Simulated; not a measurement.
## BaP3 (C2/m) as a reference phase

Aim: the relaxed structure and energy per atom of BaP3 (C2/m), a reference for formation energies.

Calculated with an electronic-structure code; plane-wave PAW DFT, PBEsol; relaxation of a reference phase for chemical potentials; PAW set soft_1.

## Step 1: The starting structure

The structure is monoclinic, space group C2/m (No. 12). The conventional cell has a = 11.800 Å, b = 7.734 Å, c = 4.788 Å, α = 90.00°, β = 112.49°, γ = 90.00°. Nearest to Ba lie 10 P at 3.25 to 3.64 Å. Nearest to P lie 7 P at 2.18 to 3.60 Å and 2 Ba at 3.47 to 3.56 Å. Nearest to P lie 5 P at 2.18 to 3.60 Å and 4 Ba at 3.25 to 3.64 Å. Farther neighbours are not listed.

## Step 2: Reference phase

Lattice and positions are set free, within the symmetry that the program keeps.

Input file pbesol/input.yaml:

```yaml
crystal:
  lattice:
    - [5.9000275, -3.8669294, 0.0]
    - [5.9000275, 3.8669294, 0.0]
    - [-1.8310987, 0.0, 4.4236629]
  atoms:
    - { symbol: Ba, position: [0.82614503, 0.82614503, 0.68457577] }
    - { symbol: Ba, position: [0.17385497, 0.17385497, 0.31542423] }
    - { symbol: P, position: [0.59042138, 0.59042138, 0.97625031] }
    - { symbol: P, position: [0.40957862, 0.40957862, 0.02374969] }
    - { symbol: P, position: [0.18681179, 0.6483591, 0.29169771] }
    - { symbol: P, position: [0.3516409, 0.81318821, 0.70830229] }
    - { symbol: P, position: [0.81318821, 0.3516409, 0.70830229] }
    - { symbol: P, position: [0.6483591, 0.18681179, 0.29169771] }
basis:
  ecutwfc: 420
  xc_grid: 2
hamiltonian:
  xc: pbesol
  pseudopotentials: { kind: paw, paw: { folder: soft_1 }, xc_functional: pbe }
kpoints:
  mp_grid: { grid: [4, 4, 6] }
scf:
  occupations: { method: fermi_dirac, width: 0.01 }
  max_iter: 150
output:
  forces: true
  stress: true
relax:
  f_tol: 0.01
  max_steps: 60
  cell: {}
checkpoint:
  write: "../pbesol.run"
  compress: false
  write_wavefunctions: false
  write_every: 100000
```

Run with:

```bash
> dft run input.yaml --threads 4 --pin off --max-ram 7536MiB --backend cpu --events-out ev --progress --plain --runs-dir out
```

Numbers of over 12 decimals in the logs are rounded to 6 here.

The log of the run:

```text
[... repeated set-up lines and file paths are left out, and long positions are rounded to six places ...]
Engine: dft, aarch64-unknown-linux-gnu
Pseudopotentials: kind: paw
Pseudopotential: Ba, paw, valence charge 10, recommended cutoff 420 eV (normal), soft_1/Ba.paw
Pseudopotential: P, paw, valence charge 5, recommended cutoff 420 eV (normal), soft_1/P.paw
Functional definition: PBEsol
  exchange = pbesol_x
  correlation = pbesol_c
Crystal: 8 atoms, lattice volume = 201.852 Å³
Basis set: ecut = 420 eV, 3925 PW (Γ), exchange–correlation on 96×96×72 points (8 copies of the dense FFT grid, shifted against one another)
Bands: 33, of which v1, the nominal top of the filled ones, is band 25 counted from 1 (24 counted from 0)
Symmetry: 4 space group operations
Space group: C2/m (ITA 12), of the structure as read, at distance tolerance 5.9e-5 Å
k-points: 34 of 96
Non-local potential: Ba, projectors of the file, l = 0: 3, l = 1: 2, l = 2: 2, l = 3: 2
Non-local potential: P, projectors of the file, l = 0: 2, l = 1: 2, l = 2: 1
PAW form: soft (Blöchl's): semilocal exchange-correlation on the pseudo side does not see the compensation charge
PAW frozen core: Ba, regenerated for the run's functional, and the local potential with it (the file was generated under x = pbe(κ = 0.804, μ = 0.219515), c = pbe(β = 0.066725))
PAW frozen core: P, regenerated for the run's functional, and the local potential with it (the file was generated under x = pbe(κ = 0.804, μ = 0.219515), c = pbe(β = 0.066725))
PAW one-centre angular grid: Ba, 194 points (default); XC on 64 Gauss nodes
PAW one-centre angular grid: P, 110 points (default); XC on 64 Gauss nodes
Initial density: superposition of atomic densities (chi_scale 0.1, normalization cell, long waves kept (reshape's long-wave potential 0.03 eV rms))
Initial wavefunctions: pseudopotential atomic-orbital guess
Functional: x = pbesol(κ = 0.804, μ = 0.123457), c = pbesol(β = 0.046)
SCF iter   1: F=—  HF=-16174.258337 eV  |F-HF|=—  |Δ(HF+E_count)|=         —  Δρ=3.93e-2  dr2=1.19e1  ethr=3.10e-3  ⟨swp⟩=11.1  Hψ=7557  notcnv=0  defer=1
preconditioner: auto → Resta (q_TF=auto, 2.162 Å⁻¹)  ε∞=4.3  [insulator: Δε(μ)=0.335 eV  Ē_g=9.723 eV  σ=0.010 eV  W_gap=1.00  n_scr=38 (ndim 8)  ℏωp=17.7 eV  f_vac=0.000  D(μ)=0.00/eV (n_scr^D=0)  ε∞_Penn≈4.3]
SCF iter   2: F=—  HF=-16171.683450 eV  |F-HF|=—  |Δ(HF+E_count)|=    2.57e0  Δρ=1.77e-2  dr2=1.00e0  ethr=3.10e-3  ⟨swp⟩=5.9  Hψ=3283  notcnv=0  defer=94
SCF iter   3: F=—  HF=-16171.414392 eV  |F-HF|=—  |Δ(HF+E_count)|=   2.69e-1  Δρ=6.92e-3  dr2=1.18e-1  ethr=2.01e-3  ⟨swp⟩=3.6  Hψ=1723  notcnv=0  defer=94
SCF iter   4: F=—  HF=-16171.391757 eV  |F-HF|=—  |Δ(HF+E_count)|=   2.26e-2  Δρ=1.07e-3  dr2=3.34e-3  ethr=2.35e-4  ⟨swp⟩=4.4  Hψ=2381  notcnv=0  defer=96
SCF iter   5: F=—  HF=-16171.392393 eV  |F-HF|=—  |Δ(HF+E_count)|=   6.36e-4  Δρ=2.46e-4  dr2=2.19e-4  ethr=6.68e-6  ⟨swp⟩=3.9  Hψ=2476  notcnv=0  defer=96
SCF iter   6: F=—  HF=-16171.392440 eV  |F-HF|=—  |Δ(HF+E_count)|=   4.75e-5  Δρ=5.92e-5  dr2=1.15e-5  ethr=4.38e-7  ⟨swp⟩=2.1  Hψ=1533  notcnv=0  defer=96
SCF iter   7: F=—  HF=-16171.392523 eV  |F-HF|=—  |Δ(HF+E_count)|=   8.32e-5  Δρ=1.13e-5  dr2=3.40e-7  ethr=2.30e-8  ⟨swp⟩=2.8  Hψ=2309  notcnv=0  defer=96
SCF iter   8: F=-16171.392524 eV  HF=-16171.392524 eV  |F-HF|=5.20e-9  |Δ(HF+E_count)|=   1.05e-7  Δρ=2.42e-6  dr2=1.64e-8  ethr=2.00e-10  ⟨swp⟩=6.0  Hψ=4517  notcnv=0
SCF 1 converged in 8 iterations: F = -16171.392524 eV  dr2 = 1.64e-8
  greatest PAW one-centre occupation: 0.955 electrons in one spin orbital (limit 2), on the Ba atom at site 1 (counted from 0), in its partial waves of l = 0
relax step   1: F+E_penalty+E_count = -16171.39252356 eV  Δ(F+E_penalty+E_count) = +0.000e0 eV  max|allowed force component| = 2.508e-1 eV/Å  Δτ_max = 0.0000 Å  P = -1.681 GPa  Ω = 201.852 Å³  (8 SCF iters, dr2 threshold 1.00e-7 eV, accepted)
[... the SCF cycles and remarks between the steps are left out from here to the last step ...]
relax step   2: F+E_penalty+E_count = -16171.48936518 eV  Δ(F+E_penalty+E_count) = -9.684e-2 eV  max|allowed force component| = 8.866e-2 eV/Å  Δτ_max = 0.0606 Å  P = +0.641 GPa  Ω = 188.333 Å³  energy of the carried Pulay correction = +1.092e-3 eV  (6 SCF iters, dr2 threshold 8.00e-7 eV, accepted)
relax step   3: F+E_penalty+E_count = -16171.49665340 eV  Δ(F+E_penalty+E_count) = -7.288e-3 eV  max|allowed force component| = 5.787e-2 eV/Å  Δτ_max = 0.0274 Å  P = +0.039 GPa  Ω = 190.607 Å³  energy of the carried Pulay correction = +9.032e-4 eV  (5 SCF iters, dr2 threshold 8.00e-7 eV, accepted)
relax step   4: F+E_penalty+E_count = -16171.49775597 eV  Δ(F+E_penalty+E_count) = -1.103e-3 eV  max|allowed force component| = 2.629e-2 eV/Å  Δτ_max = 0.0106 Å  P = -0.009 GPa  Ω = 190.640 Å³  energy of the carried Pulay correction = +9.006e-4 eV  (5 SCF iters, dr2 threshold 2.09e-7 eV, accepted)
relax step   5: F+E_penalty+E_count = -16171.49794983 eV  Δ(F+E_penalty+E_count) = -1.939e-4 eV  max|allowed force component| = 1.269e-2 eV/Å  Δτ_max = 0.0057 Å  P = -0.011 GPa  Ω = 190.482 Å³  energy of the carried Pulay correction = +9.136e-4 eV  (5 SCF iters, dr2 threshold 4.32e-8 eV, accepted)
relax step   6: F+E_penalty+E_count = -16171.49798619 eV  Δ(F+E_penalty+E_count) = -3.637e-5 eV  max|allowed force component| = 9.524e-3 eV/Å  Δτ_max = 0.0022 Å  P = +0.005 GPa  Ω = 190.414 Å³  energy of the carried Pulay correction = +9.192e-4 eV  (5 SCF iters, dr2 threshold 1.01e-8 eV, accepted)
Basis set: ecut = 420 eV, 3711 PW (Γ), exchange–correlation on 96×96×64 points (8 copies of the dense FFT grid, shifted against one another)
Initial wavefunctions: pseudopotential atomic-orbital guess (no wavefunctions were taken with the density)
iter 1 solved again at ethr=2.56e-6 eV; its pass at ethr=3.10e-3 eV (dr2=1.28e-3 eV) is discarded
SCF iter   1: F=—  HF=-16171.497013 eV  |F-HF|=—  |Δ(HF+E_count)|=         —  Δρ=2.18e-5  dr2=1.32e-7  ethr=2.56e-6  ⟨swp⟩=4.8  Hψ=10643  notcnv=0
eigensolver tolerance schedule: the retry pair's looser diagonalisation over-reported the residual by 9654.00 of it (diagonalisation noise at an unbounded share of the residual, at the tolerance the schedule requests for it); [...]
SCF iter   2: F=—  HF=-16171.497129 eV  |F-HF|=—  |Δ(HF+E_count)|=   1.16e-4  Δρ=1.15e-5  dr2=4.93e-8  ethr=2.65e-10  ⟨swp⟩=5.1  Hψ=3188  notcnv=0
SCF iter   3: F=—  HF=-16171.497129 eV  |F-HF|=—  |Δ(HF+E_count)|=   1.27e-7  Δρ=5.60e-6  dr2=8.75e-9  ethr=9.86e-11  ⟨swp⟩=2.6  Hψ=1802  notcnv=0
SCF iter   4: F=—  HF=-16171.497129 eV  |F-HF|=—  |Δ(HF+E_count)|=   4.15e-8  Δρ=2.56e-7  dr2=1.66e-10  ethr=1.75e-11  ⟨swp⟩=2.1  Hψ=1883  notcnv=0
SCF iter   5: F=-16171.497129 eV  HF=-16171.497129 eV  |F-HF|=1.82e-11  |Δ(HF+E_count)|=  1.82e-12  Δρ=1.02e-7  dr2=3.47e-11  ethr=1.00e-12  ⟨swp⟩=6.0  Hψ=4415  notcnv=0
SCF 7 converged in 5 iterations: F = -16171.497129 eV  dr2 = 3.47e-11
relax step   7: F+E_penalty+E_count = -16171.49712920 eV  Δ(F+E_penalty+E_count) = +8.570e-4 eV  max|allowed force component| = 9.537e-3 eV/Å  Δτ_max = 0.0000 Å  P = +0.004 GPa  Ω = 190.414 Å³  stress off target by 2.99e-2 GPa  SCF on the basis re-selected at this cell (its energy is not comparable with the rows above)  (5 SCF iters)
basis re-selected at this cell: Δ(F+E_penalty+E_count) = +8.570e-4 eV, ΔP = -0.001 GPa vs the last step (what re-selecting the basis moved, of the pressure what is left beyond the Pulay correction that the steps carried, after the strain that the cell walked [...]
SCF converged after 5 iterations
Free energy (F): -16171.497129 eV
Harris-Foulkes:  -16171.497129 eV  (|F-HF|=1.82e-11)
Internal energy: -16171.497129 eV  (E = F + TS)
E sigma→0 (E₀):  -16171.497129 eV
Fermi energy:    8.067258 eV
--- Per-component energies (eV) ---
  E_band       = -41.940916
  E_kinetic    = 733.794296
  E_local      = -898.768200  (includes V_loc(G=0)·N_el)
  E_nonlocal   = 384.089934
  E_hartree    = 248.134084
  E_xc         = -827.958911
  E_vxc        = -625.325820  (∫ρ·V_xc dr)
  E_paw        = -13479.871666  (= ΣΔE_a)
  E_vpaw       = -131.999344  (= ΣTr[D̂ρ^β])
  E_aug_tail   = -0.000007  (compensation charges beyond the density's cutoff)
  E_ewald      = -2331.496110
  E_core_change = 0.579452  (= ΣΔE_core)
  E_smearing   = -0.000000  (= −TS)
  E_closure    = 0.000000  (closes the sum)
  Σ components = -16171.497129   (vs F -16171.497129, Δ=0.00e0)
--- Forces (eV/Å), atoms counted from 1 ---
  atom   1  Ba     0.00216277     0.00000000     0.00278334
  atom   2  Ba    -0.00216277     0.00000000    -0.00278334
  atom   3  P     -0.00328812     0.00000000    -0.00953696
  atom   4  P      0.00328812     0.00000000     0.00953696
  atom   5  P     -0.00316954     0.00132671     0.00349235
  atom   6  P      0.00316954     0.00132671    -0.00349235
  atom   7  P      0.00316954    -0.00132671    -0.00349235
  atom   8  P     -0.00316954    -0.00132671     0.00349235
  max |Σ_I F_I| component: 0.00e0 eV/Å
--- Stress (GPa, compression-positive) ---
        0.015518       0.000000      -0.023788
        0.000000       0.005721       0.000000
       -0.023788       0.000000      -0.009487
  P = ⅓ Tr σ = 0.0039 GPa (0.039 kbar)
--- Relaxed structure (6 steps of the walk, 6 accepted, 1 SCFs on fresh bases) ---
  F+E_penalty+E_count = -16171.49712920 eV   max|allowed force component| = 9.537e-3 eV/Å   (the final SCF, on the basis selected at the relaxed cell)
  cell:  # Å, volume = 190.4145 Å³
    - [5.753246, -3.805378, -0.025603]
    - [5.753246, 3.805378, -0.025603]
    - [-1.804740, 1.4862175209306892e-17, 4.356730]
  atoms:
    - { symbol: Ba, position: [0.828071, 0.828071, 0.685109] }
    - { symbol: Ba, position: [0.171929, 0.171929, 0.314891] }
    - { symbol: P, position: [0.594597, 0.594597, 0.987786] }
    - { symbol: P, position: [0.405403, 0.405403, 0.012214] }
    - { symbol: P, position: [0.179675, 0.649147, 0.288170] }
    - { symbol: P, position: [0.350853, 0.820325, 0.711830] }
    - { symbol: P, position: [0.820325, 0.350853, 0.711830] }
    - { symbol: P, position: [0.649147, 0.179675, 0.288170] }
```

Wall time 39 s (4 threads of Arm Neoverse N1, shared host); peak memory 0.62 GiB.

Step by step:

```csv
step,energy less that of the first step (eV),largest force component (eV/Å),pressure (GPa),volume (Å³)
1,0.0000,0.2508,-1.68,201.85
2,-0.0968,0.0887,0.64,188.33
3,-0.1041,0.0579,0.04,190.61
4,-0.1052,0.0263,-0.01,190.64
5,-0.1054,0.0127,-0.01,190.48
6,-0.1055,0.0095,0.00,190.41
7*,-0.1046,0.0095,0.00,190.41
```

Relaxation steps marked * repeat the geometry before them on a plane-wave basis chosen anew for their cell, so energy and pressure can jump there.

Forces are held to the 4 operations that the run works with; a distortion that breaks them can't arise in this run.

```csv
cell as run,before,after,change
a (Å),7.054,6.898,-2.2 %
b (Å),7.054,6.898,-2.2 %
c (Å),4.788,4.716,-1.5 %
α (°),108.66,108.82,+0.2 %
β (°),108.66,108.82,+0.2 %
γ (°),66.48,66.96,+0.7 %
volume (Å³/atom),25.23,23.80,-5.7 %
```

The atoms that moved most (Å, as changes of fractional coordinates times the final cell):

```csv
atom,dx,dy,dz,length
P4,-0.027,0.000,-0.050,0.057
P3,0.027,0.000,0.050,0.057
P6,0.030,0.030,0.015,0.045
P7,0.030,-0.030,0.015,0.045
P8,-0.030,-0.030,-0.015,0.045
P5,-0.030,0.030,-0.015,0.045
Ba1,0.021,0.000,0.002,0.021
Ba2,-0.021,0.000,-0.002,0.021
```

The relaxed structure:

```xyz
8
Lattice="5.7532 -3.8054 -0.0256 5.7532 3.8054 -0.0256 -1.8047 0.0000 4.3567" Properties=species:S:1:pos:R:3 pbc="T T T"
Ba    8.2917    0.0000    2.9424
Ba    1.4100    0.0000    1.3631
P     5.0590    0.0000    4.2731
P     4.6427    0.0000    0.0325
P     4.2483    1.7865    1.2343
P     5.4534    1.7865    3.0713
P     5.4534   -1.7865    3.0713
P     4.2483   -1.7865    1.2343
```

Numbers from this step:

```
energy per atom on the program's zero : -2021.4371 eV
```

The relaxation ends with a largest force component of 0.0095 eV/Å and a pressure of 0.00 GPa.

## Step 3: Outcome

- formation energy from Ba (bcc) and P (black phosphorus): -0.721 eV/atom
- volume per atom, start and end: 25.23 and 23.80 Å³
- cell vectors at the end, lengths: 6.898, 6.898, 4.716 Å

**Reading.** The cell shrank by 5.7 % in volume. First to last step the energy falls by 0.105 eV, across changes of basis; the largest move, 0.06 Å, is that of P4 and 1 other atom alike. The energy per atom is on the program's own zero and has a meaning only in differences between runs alike.

[Logs are printed without paths, hosts, clocks, repeated set-up lines and the standing remarks that a program may print on its own settings, such as how far it seeks lower states.]

[Elemental Th, Pa, Ac and Ra were run at their measured lattice, without relaxation.]

[Hosts, paths, dates, database ids (printed as entryN), source tags and the programs' standing remarks are cut or masked in the printed files.]
